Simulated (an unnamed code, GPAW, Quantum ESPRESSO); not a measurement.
**Bands by layer and vacuum level of monolayer BiTeBr**

Aim: the bands that angle-resolved photoemission would see on monolayer BiTeBr, and the vacuum level.

Program: unnamed code, Quantum ESPRESSO 7.5 and GPAW 26.7.0. Level of theory: DFT, PBEsol, plane-wave PAW, default files, scalar-relativistic, in the first sound run; inputs show where later runs differ. Results are calculated unless marked as measured.

**1. The structure**

Symmetry: P3m1, No. 156, trigonal system. The conventional cell has a = 4.310 Å, b = 4.310 Å, c = 6.808 Å, α = 90.00°, β = 90.00°, γ = 120.00°. Nearest to Bi lie 3 Te at 3.03 Å and 3 Br at 3.11 Å. Te has 3 Bi at 3.03 Å nearest. Nearest to Br lie 3 Bi at 3.11 Å. Farther neighbours and most contacts between anions are not listed.

**2. The crystal that the slab is cut from**

The crystal itself, as given and without relaxation, is the reference for what the surface changes.

input.yaml

```yaml
crystal:
  lattice:
    - [4.3096251506, 0.0, 0.0]
    - [-2.1548125753, 3.7322448612, 0.0]
    - [0.0, 0.0, 6.80777322]
  atoms:
    - { symbol: Bi, position: [0.0, 0.0, 0.00614795] }
    - { symbol: Te, position: [0.3333333333, 0.6666666667, 0.26093199] }
    - { symbol: Br, position: [0.6666666667, 0.3333333333, 0.73292006] }
kpoints:
  mp_grid: { grid: [6, 6, 4] }
scf:
  occupations: { method: fermi_dirac, width: 0.02 }
  n_extra_bands: 4
hamiltonian:
  xc: pbesol
  pseudopotentials: { kind: paw }
output:
  forces: true
  stress: true
```

Launch:

```console
dft run input.yaml --threads 8 --pin off --max-ram 14336MiB --backend cpu --events-out ev --progress --plain --runs-dir out
```

Numbers of over 12 decimals in the logs are rounded to 6 here.

The program printed:

```text
scf.n_extra_bands = 4 over 19 filled bands (N_el = 38.0): the run solves 23 bands
Engine: dft, aarch64-unknown-linux-gnu
Pseudopotentials: kind: paw
Pseudopotential: Bi, paw, valence charge 15, recommended cutoff 420 eV (normal), Bi.paw
Pseudopotential: Te, paw, valence charge 16, recommended cutoff 420 eV (normal), Te.paw
Pseudopotential: Br, paw, valence charge 7, recommended cutoff 420 eV (normal), Br.paw
Functional definition: PBEsol
  exchange = pbesol_x
  correlation = pbesol_c
Crystal: 3 atoms, lattice volume = 109.500 Å³
Basis set: ecut = 420 eV, 2153 PW (Γ), exchange–correlation on 60×60×96 points (8 copies of the dense FFT grid, shifted against one another)
Bands: 23, of which v1, the nominal top of the filled ones, is band 19 counted from 1 (18 counted from 0)
Symmetry: 6 space group operations
Space group: P3m1 (ITA 156), of the structure as read, at distance tolerance 4.8e-5 Å
k-points: 24 of 144 (time reversal used)
Non-local potential: Bi, projectors of the file, l = 0: 2, l = 1: 2, l = 2: 2, l = 3: 2
Non-local potential: Te, projectors of the file, l = 0: 2, l = 1: 2, l = 2: 2, l = 3: 2
Non-local potential: Br, projectors of the file, l = 0: 2, l = 1: 2, l = 2: 2
PAW form: soft (Blöchl's): semilocal exchange-correlation on the pseudo side does not see the compensation charge
PAW frozen core: Bi, regenerated for the run's functional, and the local potential with it (the file was generated under x = pbe(κ = 0.804, μ = 0.219515), c = pbe(β = 0.066725))
PAW frozen core: Te, regenerated for the run's functional, and the local potential with it (the file was generated under x = pbe(κ = 0.804, μ = 0.219515), c = pbe(β = 0.066725))
PAW frozen core: Br, regenerated for the run's functional, and the local potential with it (the file was generated under x = pbe(κ = 0.804, μ = 0.219515), c = pbe(β = 0.066725))
PAW one-centre angular grid: Bi, 590 points (default); XC on 64 Gauss nodes
PAW one-centre angular grid: Te, 590 points (default); XC on 64 Gauss nodes
PAW one-centre angular grid: Br, 110 points (default); XC on 64 Gauss nodes
Initial density: superposition of atomic densities (neutral atoms: chi_scale 0, normalization atom), corrected by the library's trained network
Initial wavefunctions: pseudopotential atomic-orbital guess
Functional: x = pbesol(κ = 0.804, μ = 0.123457), c = pbesol(β = 0.046)
SCF iter   1: F=—  HF=-21881.385743 eV  |F-HF|=—  |Δ(HF+E_count)|=         —  Δρ=1.91e-3  dr2=8.07e-3  ethr=1.77e-3  ⟨swp⟩=7.9  Hψ=2933  notcnv=0
preconditioner: auto → Resta (q_TF=auto, 2.287 Å⁻¹)  ε∞=4.0  [insulator: Δε(μ)=1.197 eV  Ē_g=8.743 eV  σ=0.020 eV  W_gap=1.00  n_scr=22 (ndim 8)  ℏωp=15.1 eV  f_vac=0.073  D(μ)=0.00/eV (n_scr^D=0)  ε∞_Penn≈4.0]
SCF iter   2: F=—  HF=-21881.382374 eV  |F-HF|=—  |Δ(HF+E_count)|=   3.37e-3  Δρ=9.65e-4  dr2=9.26e-4  ethr=2.12e-5  ⟨swp⟩=2.7  Hψ=1142  notcnv=0
SCF iter   3: F=—  HF=-21881.382505 eV  |F-HF|=—  |Δ(HF+E_count)|=   1.31e-4  Δρ=3.89e-4  dr2=1.69e-4  ethr=2.44e-6  ⟨swp⟩=2.6  Hψ=1031  notcnv=0
SCF iter   4: F=—  HF=-21881.382606 eV  |F-HF|=—  |Δ(HF+E_count)|=   1.01e-4  Δρ=1.08e-4  dr2=1.93e-5  ethr=4.43e-7  ⟨swp⟩=2.0  Hψ=698  notcnv=0
SCF iter   5: F=—  HF=-21881.382643 eV  |F-HF|=—  |Δ(HF+E_count)|=   3.70e-5  Δρ=2.12e-5  dr2=8.06e-7  ethr=5.09e-8  ⟨swp⟩=2.0  Hψ=738  notcnv=0
SCF iter   6: F=—  HF=-21881.382645 eV  |F-HF|=—  |Δ(HF+E_count)|=   1.54e-6  Δρ=8.63e-6  dr2=1.51e-7  ethr=2.63e-10  ⟨swp⟩=6.0  Hψ=2518  notcnv=0
SCF iter   7: F=-21881.382645 eV  HF=-21881.382645 eV  |F-HF|=2.82e-8  |Δ(HF+E_count)|=   1.97e-7  Δρ=2.55e-6  dr2=1.56e-8  ethr=2.63e-10  ⟨swp⟩=5.0  Hψ=2065  notcnv=0
SCF 1 converged in 7 iterations: F = -21881.382645 eV  dr2 = 1.56e-8
  greatest PAW one-centre occupation: 0.998 electrons in one spin orbital (limit 2), on the Te atom at site 1 (counted from 0), in its partial waves of l = 2
SCF converged after 7 iterations
Free energy (F): -21881.382645 eV
Harris-Foulkes:  -21881.382645 eV  (|F-HF|=2.82e-8)
Internal energy: -21881.382645 eV  (E = F + TS)
E sigma→0 (E₀):  -21881.382645 eV
Fermi energy:    6.069352 eV
--- Per-component energies (eV) ---
  E_band       = -466.440604
  E_kinetic    = 614.008407
  E_local      = -3803.280521  (includes V_loc(G=0)·N_el)
  E_nonlocal   = 326.181958
  E_hartree    = 1713.359783
  E_xc         = -534.605910
  E_vxc        = -351.199887  (∫ρ·V_xc dr)
  E_paw        = -17296.614060  (= ΣΔE_a)
  E_vpaw       = -678.873536  (= ΣTr[D̂ρ^β])
  E_aug_tail   = -0.000651  (compensation charges beyond the density's cutoff)
  E_ewald      = -2900.988489
  E_core_change = 0.556838  (= ΣΔE_core)
  E_smearing   = -0.000000  (= −TS)
  E_closure    = 0.000000  (closes the sum)
  Σ components = -21881.382645   (vs F -21881.382645, Δ=0.00e0)
--- Forces (eV/Å), atoms counted from 1 ---
  atom   1  Bi     0.00000000    -0.00000000    -0.02363770
  atom   2  Te    -0.00000000    -0.00000000    -0.08077860
  atom   3  Br     0.00000000     0.00000000     0.10444547
  max |Σ_I F_I| component: 2.92e-5 eV/Å
--- Stress (GPa, compression-positive) ---
       -1.095297       0.000000       0.000000
        0.000000      -1.095297      -0.000000
        0.000000      -0.000000      -1.019477
  P = ⅓ Tr σ = -1.0700 GPa (-10.700 kbar)
```

Wall time 1.1 s (8 threads of Arm Neoverse V1, shared host); peak memory 0.45 GiB.

The column dr2 measures how far the density is from self-consistency, as an energy; F and HF (Harris–Foulkes) agree once it is small.

Numbers from this step:

```
free energy         : -21881.3826 eV
Fermi energy        : 6.069 eV
gap by band count   : 1.215 eV
symmetry operations : 6
pressure            : -1.070 GPa
```

Forces of up to 0.10 eV/Å remain, so this geometry is not at rest at this level.

**3. Relaxation**

System of this step: BiTeBr. The cell holds 3 atoms: 1 Te, 1 Bi and 1 Br. Its edges and angles: a = 4.310 Å, b = 4.310 Å, c = 18.595 Å, α = 90.0°, β = 90.0°, γ = 120.0°. It derives from BiTeBr. How the cell was made: sheets cut from a layered crystal; 1 sheet. Regions: L1, 1 atom (1 Te); L2, 1 atom (1 Bi); L3, 1 atom (1 Br). Vacuum lies along c.

The cut or typed positions aren't at rest, and spectra shift with geometry, so the relaxation comes first. A dipole correction cancels the field between unlike faces. A dispersion term is on.

input.yaml

```yaml
crystal:
  lattice:
    - [4.309625151, 0.0, 0.0]
    - [-2.154812575, 3.732244861, 0.0]
    - [0.0, 0.0, 18.5945854769]
  atoms:
    - { symbol: Te, position: [0.333333333, 0.666666667, 0.596656779] }
    - { symbol: Bi, position: [0.0, 0.0, 0.503376293] }
    - { symbol: Br, position: [0.666666667, 0.333333333, 0.403343221] }
kpoints:
  mp_grid: { grid: [6, 6, 1] }
scf:
  occupations: { method: fermi_dirac, width: 0.02 }
  n_extra_bands: 8
hamiltonian:
  xc: pbesol
  pseudopotentials: { kind: paw }
  dispersion: d3bj
output:
  forces: true
  write_potential: true
  volumetric_format: []
efield:
  axis: 3
  dipole_correction: true
relax:
  f_tol: 0.03
  max_steps: 45
  cell: { fix: [c, alpha, beta] }
```

The program printed:

```text
[...]
Crystal: 3 atoms, lattice volume = 299.086 Å³
Basis set: ecut = 420 eV, 5817 PW (Γ), exchange–correlation on 60×60×250 points (8 copies of the dense FFT grid, shifted against one another)
Bands: 27, of which v1, the nominal top of the filled ones, is band 19 counted from 1 (18 counted from 0)
Symmetry: 6 space group operations
[...]
k-points: 7 of 36 (time reversal used)
[...]
SCF iter   1: F=—  HF=-21881.945929 eV  |F-HF|=—  |Δ(HF+E_count)|=         —  Δρ=1.79e-3  dr2=8.31e-2  ethr=1.77e-3  p=0.118 e·Å  D=7.16e-2 V/Å  ΔV_dip=-1.33 eV  dr2_dipole=3.17e-2  V_vac-E_F(+/−)=4.80/6.13 eV  ⟨swp⟩=9.7  Hψ=1194  notcnv=0  defer=1
efield: sawtooth ramp at fractional position 0.9500 (placed from the atoms, in the widest stretch of the axis that holds none; the zero of the levels goes with the place), width 0.1000; the density the first Hamiltonian is built on has a dipole p = 0.118 e·Å; the dipole correction subtracts the counter field D = 7.16e-2 V/Å, which shifts the + side's vacuum level by -1.33 eV against the − side's; the planar-averaged density in the ramp window peaks in size at 2.7e-5 e/Å³
[...]
SCF iter   2: F=—  HF=-21881.986096 eV  |F-HF|=—  |Δ(HF+E_count)|=   4.02e-2  Δρ=3.84e-3  dr2=4.35e-1  ethr=2.19e-4  p=0.022 e·Å  D=1.35e-2 V/Å  ΔV_dip=-0.25 eV  dr2_dipole=1.37e-1  V_vac-E_F(+/−)=5.29/5.54 eV  ⟨swp⟩=3.7  Hψ=387  notcnv=0  defer=21  recentre
[...]
SCF iter   8: F=-21881.936063 eV  HF=-21881.936063 eV  |F-HF|=4.28e-8  |Δ(HF+E_count)|=   3.23e-7  Δρ=2.11e-6  dr2=1.17e-8  ethr=2.63e-10  p=0.077 e·Å  D=4.68e-2 V/Å  ΔV_dip=-0.87 eV  dr2_dipole=5.34e-10  V_vac-E_F(+/−)=4.98/5.85 eV  ⟨swp⟩=11.0  Hψ=1293  notcnv=0
SCF 1 converged in 8 iterations: F = -21881.936063 eV  dr2 = 1.17e-8
[...]
relax step   1: F+E_penalty+E_count = -21881.93606264 eV  Δ(F+E_penalty+E_count) = +0.000e0 eV  max|allowed force component| = 3.720e-1 eV/Å  Δτ_max = 0.0000 Å  P = -0.706 GPa  Ω = 299.086 Å³  fix = [c, alpha, beta]  reactions: c -0.502 GPa  (8 SCF iters, dr2 threshold 1.00e-7 eV, accepted)
Crystal: 3 atoms, lattice volume = 289.877 Å³
Basis set: ecut = 420 eV, 5661 PW (Γ), exchange–correlation on 60×60×250 points (8 copies of the dense FFT grid, shifted against one another)
[...]
iter 1 solved again at ethr=9.88e-5 eV; its pass at ethr=3.10e-3 eV (dr2=3.75e-2 eV) is discarded
SCF iter   1: F=—  HF=-21881.980416 eV  |F-HF|=—  |Δ(HF+E_count)|=         —  Δρ=1.15e-3  dr2=3.75e-2  ethr=9.88e-5  p=0.075 e·Å  D=4.68e-2 V/Å  ΔV_dip=-0.87 eV  dr2_dipole=1.10e-2  V_vac-E_F(+/−)=4.93/5.80 eV  ⟨swp⟩=3.0  Hψ=1197  notcnv=0
efield: sawtooth ramp at fractional position 0.9500 (handed on by an earlier solve), width 0.1000; the density the first Hamiltonian is built on has a dipole p = 0.075 e·Å; the dipole correction subtracts the counter field D = 4.68e-2 V/Å, which shifts the + side's vacuum level by -0.87 eV against the − side's; the planar-averaged density in the ramp window peaks in size at 2.7e-6 e/Å³
[...]
SCF iter   2: F=—  HF=-21881.993257 eV  |F-HF|=—  |Δ(HF+E_count)|=   1.28e-2  Δρ=2.36e-3  dr2=1.55e-1  ethr=9.86e-5  p=0.020 e·Å  D=1.26e-2 V/Å  ΔV_dip=-0.23 eV  dr2_dipole=5.04e-2  V_vac-E_F(+/−)=5.15/5.39 eV  ⟨swp⟩=4.4  Hψ=362  notcnv=0  recentre
[...]
SCF iter   7: F=-21881.974606 eV  HF=-21881.974606 eV  |F-HF|=1.91e-8  |Δ(HF+E_count)|=   1.05e-6  Δρ=5.68e-6  dr2=1.26e-7  ethr=7.89e-10  p=0.057 e·Å  D=3.53e-2 V/Å  ΔV_dip=-0.66 eV  dr2_dipole=1.09e-8  V_vac-E_F(+/−)=4.95/5.61 eV  ⟨swp⟩=11.6  Hψ=1371  notcnv=0
SCF 2 converged in 7 iterations: F = -21881.974606 eV  dr2 = 1.26e-7
relax step   2: F+E_penalty+E_count = -21881.97460643 eV  Δ(F+E_penalty+E_count) = -3.854e-2 eV  max|allowed force component| = 1.576e-1 eV/Å  Δτ_max = 0.0551 Å  P = +0.032 GPa  Ω = 289.877 Å³  energy of the carried Pulay correction = +4.660e-4 eV  fix = [c, alpha, beta]  reactions: c +0.232 GPa  (7 SCF iters, dr2 threshold 3.00e-7 eV, accepted)
Crystal: 3 atoms, lattice volume = 284.202 Å³
Basis set: ecut = 420 eV, 5481 PW (Γ), exchange–correlation on 60×60×250 points (8 copies of the dense FFT grid, shifted against one another)
[...]
SCF iter   7: F=-21881.980428 eV  HF=-21881.980428 eV  |F-HF|=3.13e-8  |Δ(HF+E_count)|=   3.69e-7  Δρ=3.25e-6  dr2=6.66e-8  ethr=7.89e-10  p=0.057 e·Å  D=3.60e-2 V/Å  ΔV_dip=-0.67 eV  dr2_dipole=2.73e-9  V_vac-E_F(+/−)=4.83/5.50 eV  ⟨swp⟩=11.0  Hψ=1320  notcnv=0
SCF 3 converged in 7 iterations: F = -21881.980428 eV  dr2 = 6.66e-8
relax step   3: F+E_penalty+E_count = -21881.98042810 eV  Δ(F+E_penalty+E_count) = -5.822e-3 eV  max|allowed force component| = 1.605e-1 eV/Å  Δτ_max = 0.0480 Å  P = -0.054 GPa  Ω = 284.202 Å³  energy of the carried Pulay correction = +7.606e-4 eV  fix = [c, alpha, beta]  reactions: c -0.069 GPa  (7 SCF iters, dr2 threshold 3.00e-7 eV, accepted)
[...]
relax step   4: F+E_penalty+E_count = -21881.98164525 eV  Δ(F+E_penalty+E_count) = -1.217e-3 eV  max|allowed force component| = 9.705e-3 eV/Å  Δτ_max = 0.0090 Å  P = -0.013 GPa  Ω = 283.997 Å³  energy of the carried Pulay correction = +7.713e-4 eV  fix = [c, alpha, beta]  reactions: c -0.013 GPa  (5 SCF iters, dr2 threshold 3.00e-7 eV, accepted)
[...]
SCF iter   1: F=—  HF=-21881.981027 eV  |F-HF|=—  |Δ(HF+E_count)|=         —  Δρ=3.33e-5  dr2=8.28e-7  ethr=3.09e-6  p=0.060 e·Å  D=3.85e-2 V/Å  ΔV_dip=-0.72 eV  dr2_dipole=4.10e-9  V_vac-E_F(+/−)=4.82/5.53 eV  ⟨swp⟩=3.3  Hψ=1642  notcnv=0
[...]
eigensolver tolerance schedule: the retry pair's looser diagonalisation over-reported the residual by 1415.47 of it (diagonalisation noise at an unbounded share of the residual, at the tolerance the schedule requests for it); recorded, not acted on — ethr = c·dr2/N_el stays at c = 1.0e-1
[...]
SCF iter   2: F=—  HF=-21881.980862 eV  |F-HF|=—  |Δ(HF+E_count)|=   1.65e-4  Δρ=1.53e-5  dr2=2.02e-7  ethr=2.18e-9  p=0.060 e·Å  D=3.84e-2 V/Å  ΔV_dip=-0.71 eV  dr2_dipole=4.64e-9  V_vac-E_F(+/−)=4.82/5.53 eV  ⟨swp⟩=4.0  Hψ=402  notcnv=0
[...]
SCF iter   8: F=-21881.980862 eV  HF=-21881.980862 eV  |F-HF|=7.28e-12  |Δ(HF+E_count)|=  3.64e-11  Δρ=2.03e-8  dr2=1.18e-12  ethr=1.00e-12  p=0.060 e·Å  D=3.84e-2 V/Å  ΔV_dip=-0.71 eV  dr2_dipole=3.84e-14  V_vac-E_F(+/−)=4.82/5.53 eV  ⟨swp⟩=8.6  Hψ=962  notcnv=0
SCF 5 converged in 8 iterations: F = -21881.980862 eV  dr2 = 1.18e-12
relax step   5: F+E_penalty+E_count = -21881.98086192 eV  Δ(F+E_penalty+E_count) = +7.833e-4 eV  max|allowed force component| = 9.975e-3 eV/Å  Δτ_max = 0.0000 Å  P = -0.013 GPa  Ω = 283.997 Å³  fix = [c, alpha, beta]  reactions: c -0.012 GPa  stress off target by 1.30e-2 GPa on what of the cell is left free  SCF on the basis re-selected at this cell (its energy is not comparable with the rows above)  (8 SCF iters)
basis re-selected at this cell: Δ(F+E_penalty+E_count) = +7.833e-4 eV, ΔP = +0.000 GPa vs the last step (what re-selecting the basis moved, of the pressure what is left beyond the Pulay correction that the steps carried, after the strain that the cell walked since its last selection, with what the two solves' SCF thresholds leave and, on support functions, any second-order correction that the steps lacked; it is no m [...]
WARN: The output density's exchange-correlation potential varies sharply where the density is thin. Do not read a vacuum level from v_tot or v_xc, or from such a field of the output density. On a cell that repeats whose density bears no net charge and no dipole along the vacuum's axis use v_es (v_loc + v_h of the components); under efield.dipole_correction with no amplitude use v_es + v_field, which holds any externa [...]
SCF converged after 8 iterations
Free energy (F): -21881.980862 eV
[...]
Internal energy: -21881.980862 eV  (E = F + TS)
E sigma→0 (E₀):  -21881.980862 eV
Fermi energy:    -0.796409 eV
Dipole field:    D = 0.038425 V/Å  (p = 0.060307 e·Å, saw-weighted, corrected)
Work function:   Φ+ = 4.8184 eV   Φ− = 5.5330 eV
Levels:          The Fermi level and band energies are counted from a zero that moves with the ramp; work functions are not
[...]
--- Forces (eV/Å), atoms counted from 1 ---
  atom   1  Te     0.00000000    -0.00000000    -0.00805583
  atom   2  Bi     0.00000000    -0.00000000     0.00997537
  atom   3  Br    -0.00000000    -0.00000000    -0.00191979
  max |Σ_I F_I| component: 2.57e-7 eV/Å
--- Stress (GPa, compression-positive) ---
       -0.012996       0.000000      -0.000000
        0.000000      -0.012996       0.000000
       -0.000000       0.000000      -0.012100
  P = ⅓ Tr σ = -0.0127 GPa (-0.127 kbar)
--- Band table (eV; the first three rows and the last of 7) ---
  k-point 0: bands = [... 15 lower, -3.2735, -2.1126, -1.7947, -1.7947, 0.0729, 1.0234, 1.0234, 3.6064, ... 4 higher]
  k-point 1: bands = [... 15 lower, -3.5331, -2.8593, -2.0260, -1.7026, 0.5535, 1.4121, 1.5424, 3.9189, ... 4 higher]
  k-point 2: bands = [... 15 lower, -3.9880, -2.9543, -2.3445, -2.3008, 0.7958, 1.8258, 2.0215, 3.8257, ... 4 higher]
  k-point 6: bands = [... 15 lower, -4.9554, -3.1397, -2.7850, -2.1931, 1.2371, 2.1270, 2.4428, 5.5985, ... 4 higher]
--- Relaxed structure (4 steps of the walk, 4 accepted, 1 SCFs on fresh bases) ---
  F+E_penalty+E_count = -21881.98086192 eV   max|allowed force component| = 9.975e-3 eV/Å   (the final SCF, on the basis selected at the relaxed cell)
  cell:  # Å, volume = 283.9966 Å³
    - [4.199504, -2.8129890007899876e-10, 0]
    - [-2.099752, 3.636877, 0]
    - [0, 0, 18.5945854769]
  atoms:
    - { symbol: Te, position: [0.333333, 0.666667, 0.597355] }
    - { symbol: Bi, position: [-6.385016049254911e-19, -2.1283386832495938e-19, 0.502043] }
    - { symbol: Br, position: [0.666667, 0.333333, 0.403978] }
```

It took 4.5 s on 8 threads; peak memory 0.68 GiB.

Relaxation path:

| step | energy less that of the first step (eV) | largest force component (eV/Å) | pressure (GPa) | volume (Å³) |
| --- | --- | --- | --- | --- |
| 1 | 0.0000 | 0.3720 | -0.71 | 299.09 |
| 2 | -0.0385 | 0.1576 | 0.03 | 289.88 |
| 3 | -0.0444 | 0.1605 | -0.05 | 284.20 |
| 4 | -0.0456 | 0.0097 | -0.01 | 284.00 |
| 5* | -0.0448 | 0.0100 | -0.01 | 284.00 |

Relaxation steps marked * repeat the geometry before them on a plane-wave basis chosen anew for their cell, so energy and pressure can jump there.

Forces are held to the 6 operations that the run works with; a distortion that breaks them can't arise in this run.

| cell as run | before | after | change |
| --- | --- | --- | --- |
| a (Å) | 4.310 | 4.200 | -2.6 % |
| b (Å) | 4.310 | 4.200 | -2.6 % |

The atoms that moved most (Å, along periodic axes as changes of fractional coordinates times the final cell, across vacuum about the mean position):

| atom | dx | dy | dz | length |
| --- | --- | --- | --- | --- |
| Bi2 | 0.000 | 0.000 | -0.025 | 0.025 |
| Te1 | 0.000 | 0.000 | 0.013 | 0.013 |
| Br3 | 0.000 | 0.000 | 0.012 | 0.012 |

Final coordinates:

```cif
data_structure
_symmetry_space_group_name_H-M 'P 1'
_symmetry_Int_Tables_number 1
_cell_length_a 4.1995
_cell_length_b 4.1995
_cell_length_c 18.5946
_cell_angle_alpha 90.000
_cell_angle_beta 90.000
_cell_angle_gamma 120.000
_cell_volume 284.00
loop_
_atom_site_label
_atom_site_type_symbol
_atom_site_fract_x
_atom_site_fract_y
_atom_site_fract_z
_atom_site_occupancy
Te1 Te 0.33333 0.66667 0.59735 1
Bi2 Bi 0.00000 0.00000 0.50204 1
Br3 Br 0.66667 0.33333 0.40398 1
```

This step gave:

| Item | Value |
| --- | --- |
| free energy | -21881.9809 eV |
| Fermi energy | -0.7964 eV |
| pressure | -0.01270 GPa |
| gap on the k-mesh | 1.775 eV |
| ionisation potential, upper face | 5.725 eV |
| upper vacuum level less the lowest empty level (Kohn–Sham affinity) | 3.949 eV |
| ionisation potential, lower face | 6.439 eV |

The relaxation ends with a largest force component of 0.0100 eV/Å.

(Part 1 of 9 ends here.)

[Logs are printed without paths, hosts, clocks, repeated set-up lines and the standing remarks that a program may print on its own settings, such as how far it seeks lower states.]

[Hosts, paths, dates, database ids (printed as entryN), source tags and the programs' standing remarks are cut or masked in the printed files.]

[Maps of the electrostatic potential energy from the unnamed code leave out the sawtooth potential of an applied field or a dipole correction, so their vacuum need not be flat; work functions include it.]
